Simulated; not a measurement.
# B (R-3m): V_B-H, q = +1, part 2 of 2

Aim: the structure, spin and electronic states of V_B-H in B (R-3m) with charge +1. The model is a cell of 96 host atoms with 1 B taken out and 1 H put in.

Plane-wave PAW DFT, PBEsol; relaxation and single points of a defect supercell at fixed charge in a uniform background.

So far: Set-up; Relaxing the atoms, PBEsol.

## Step 2: Relaxing the atoms, PBEsol (continued)

Level of this step: plane-wave PAW DFT, PBEsol; relaxation of all atoms of a defect supercell at fixed charge in a uniform background; PAW set soft_1.

Relaxation path:

```csv
step,energy less that of the first step (eV),largest force component (eV/Å)
1,0.0000,3.1208
2,-2.4159,1.7245
3,-3.4398,0.7509
4,-3.5075,0.6163
5,-3.6513,0.7347
6,-3.7934,0.5597
7,-3.9195,0.3327
8,-3.9746,0.2933
9,-3.9575,0.5121
10,-3.9980,0.0458
11,-3.9990,0.0143
```

Relaxation step 9 was tried and not accepted.

The atoms that moved most (Å, from the sites as typed, ahead of the random displacement, the mean shift of all atoms taken out):

```csv
atom,dx,dy,dz,length
H96,-0.223,-0.120,0.864,0.901
B36,0.133,-0.044,-0.002,0.140
B79,0.128,0.045,0.016,0.137
B60,-0.128,-0.044,-0.001,0.136
B80,-0.123,0.045,0.016,0.132
B9,0.048,-0.037,0.005,0.061
B30,0.059,0.000,-0.009,0.060
B7,-0.044,-0.038,0.005,0.058
```

The largest force component ends at 0.0143 eV/Å, within the tolerance of 0.02 eV/Å. The energy fell by 4.00 eV, counted from the randomly displaced start.

Neighbours of the ideal centre at the end:

```csv
atom,distance (Å)
H96,0.811
B58,1.793
B35,1.794
B74,1.812
B52,1.835
B29,1.839
B80,1.974
B79,1.975
```

Neighbours of the added atoms: H96: B29 1.33, B52 1.33, B35 2.11 Å.

Among the atoms that came to bonding distance: B29–H96 1.33 Å (from 1.89); B52–H96 1.33 Å (from 1.67); B79–B80 1.74 Å (from 1.99).

## Step 3: Single point

Defect states can disperse in a cell of this size, so the energy is taken again at a 2×2×2 shifted mesh, on the relaxed structure. This run also reports how far each state near the gap is spread, and the spin density at the nuclei.

The sampling is now a 2×2×2 shifted mesh.

Input file qp1_M1.point/input.yaml:

```yaml
crystal:
  checkpoint: "../qp1_M1.relax.run"
  host: checkpoint
total_charge: 1
basis:
  ecutwfc: 420
  xc_grid: 2
hamiltonian:
  xc: pbesol
  pseudopotentials: { kind: paw, paw: { folder: soft_1 }, xc_functional: pbe }
kpoints:
  mp_grid: { grid: [2, 2, 2], shift: [0.5, 0.5, 0.5] }
magnetization:
  spin_polarized: true
  initial_magnetization: 1
  spin_locking: { lock_magnetization: hard }
scf:
  occupations: { method: fermi_dirac, width: 0.01 }
  max_iter: 80
output:
  forces: true
  eigenvalues: true
  charged_corrections:
    epsilon: [10.4, 10.4, 7.74]
    static_epsilon: [10.58, 10.58, 7.78]
    defect_position: [0.610794, 0.610794, 0.314904]
  eigenstates: { localisation: true }
  populations: true
  efg: {}
checkpoint:
  read: "../qp1_M1.relax.run"
  write: "../qp1_M1.point.run"
  compress: false
  write_wavefunctions: false
  write_every: 100000
```

On the command line:

```bash
> dft run input.yaml --threads 4 --pin off --max-ram 7536MiB --backend cpu --events-out ev --progress --plain --runs-dir out
```

Numbers of over 12 decimals in the logs are rounded to 6 here.

Log:

```text
Error: inconsistent input (output.charged_corrections.static_epsilon): in a host of one element the moves of its sublattices along the charge's field cancel in the sum by which one of two constants is taken: a run that moves no atom types one constant, with [...]
```

Wall time 0.19 s (4 threads of Arm Neoverse V1, shared host); peak memory 0.081 GiB.

The input was rejected at the start.

The program's message: “Error: inconsistent input (output.charged_corrections.static_epsilon): in a host of one element the moves of its sublattices along the charge's field cancel in the sum by which one of two constants is …”

## Step 4: What came out

* charge: +1
* total moment: 1.00 μB, locked in the input
* energy gained in the first finished relaxation of this state as set up: 4.00 eV, from the start as set up
* largest displacement from the places given at the start: 0.90 Å
* atoms nearest to the centre: H 0.81, B 1.79, B 1.79, B 1.81, B 1.84, B 1.84 Å

What this shows: At charge +1 the cell relaxes by 4.00 eV from its start (a figure that depends in part on that start) in its first finished relaxation; after the last one (PBEsol) atoms stand up to 0.90 Å from the places given at the start. The energy fell by 3.999 eV from the randomly displaced start; against the sites as typed, H96 ends farthest off, by 0.90 Å, once the mean shift is taken out. The character of the states at the filling edge was not obtained, because no run with that analysis finished for this charge. What this leaves open: one k-point off the zone centre stands for the whole zone; PBEsol makes the gap too small and tends to spread out bound carriers.

[Logs are printed without paths, hosts, clocks, repeated set-up lines and the standing remarks that a program may print on its own settings, such as how far it seeks lower states.]

[Hosts, paths, dates, database ids (printed as entryN), source tags and the programs' standing remarks are cut or masked in the printed files.]

[A defect's name tells the site on which it was built; relaxed atoms can leave that site.]

[For some hosts the program warned that the k-mesh of the response run may be too coarse for force constants and the static dielectric constant; such warnings are not shown here.]
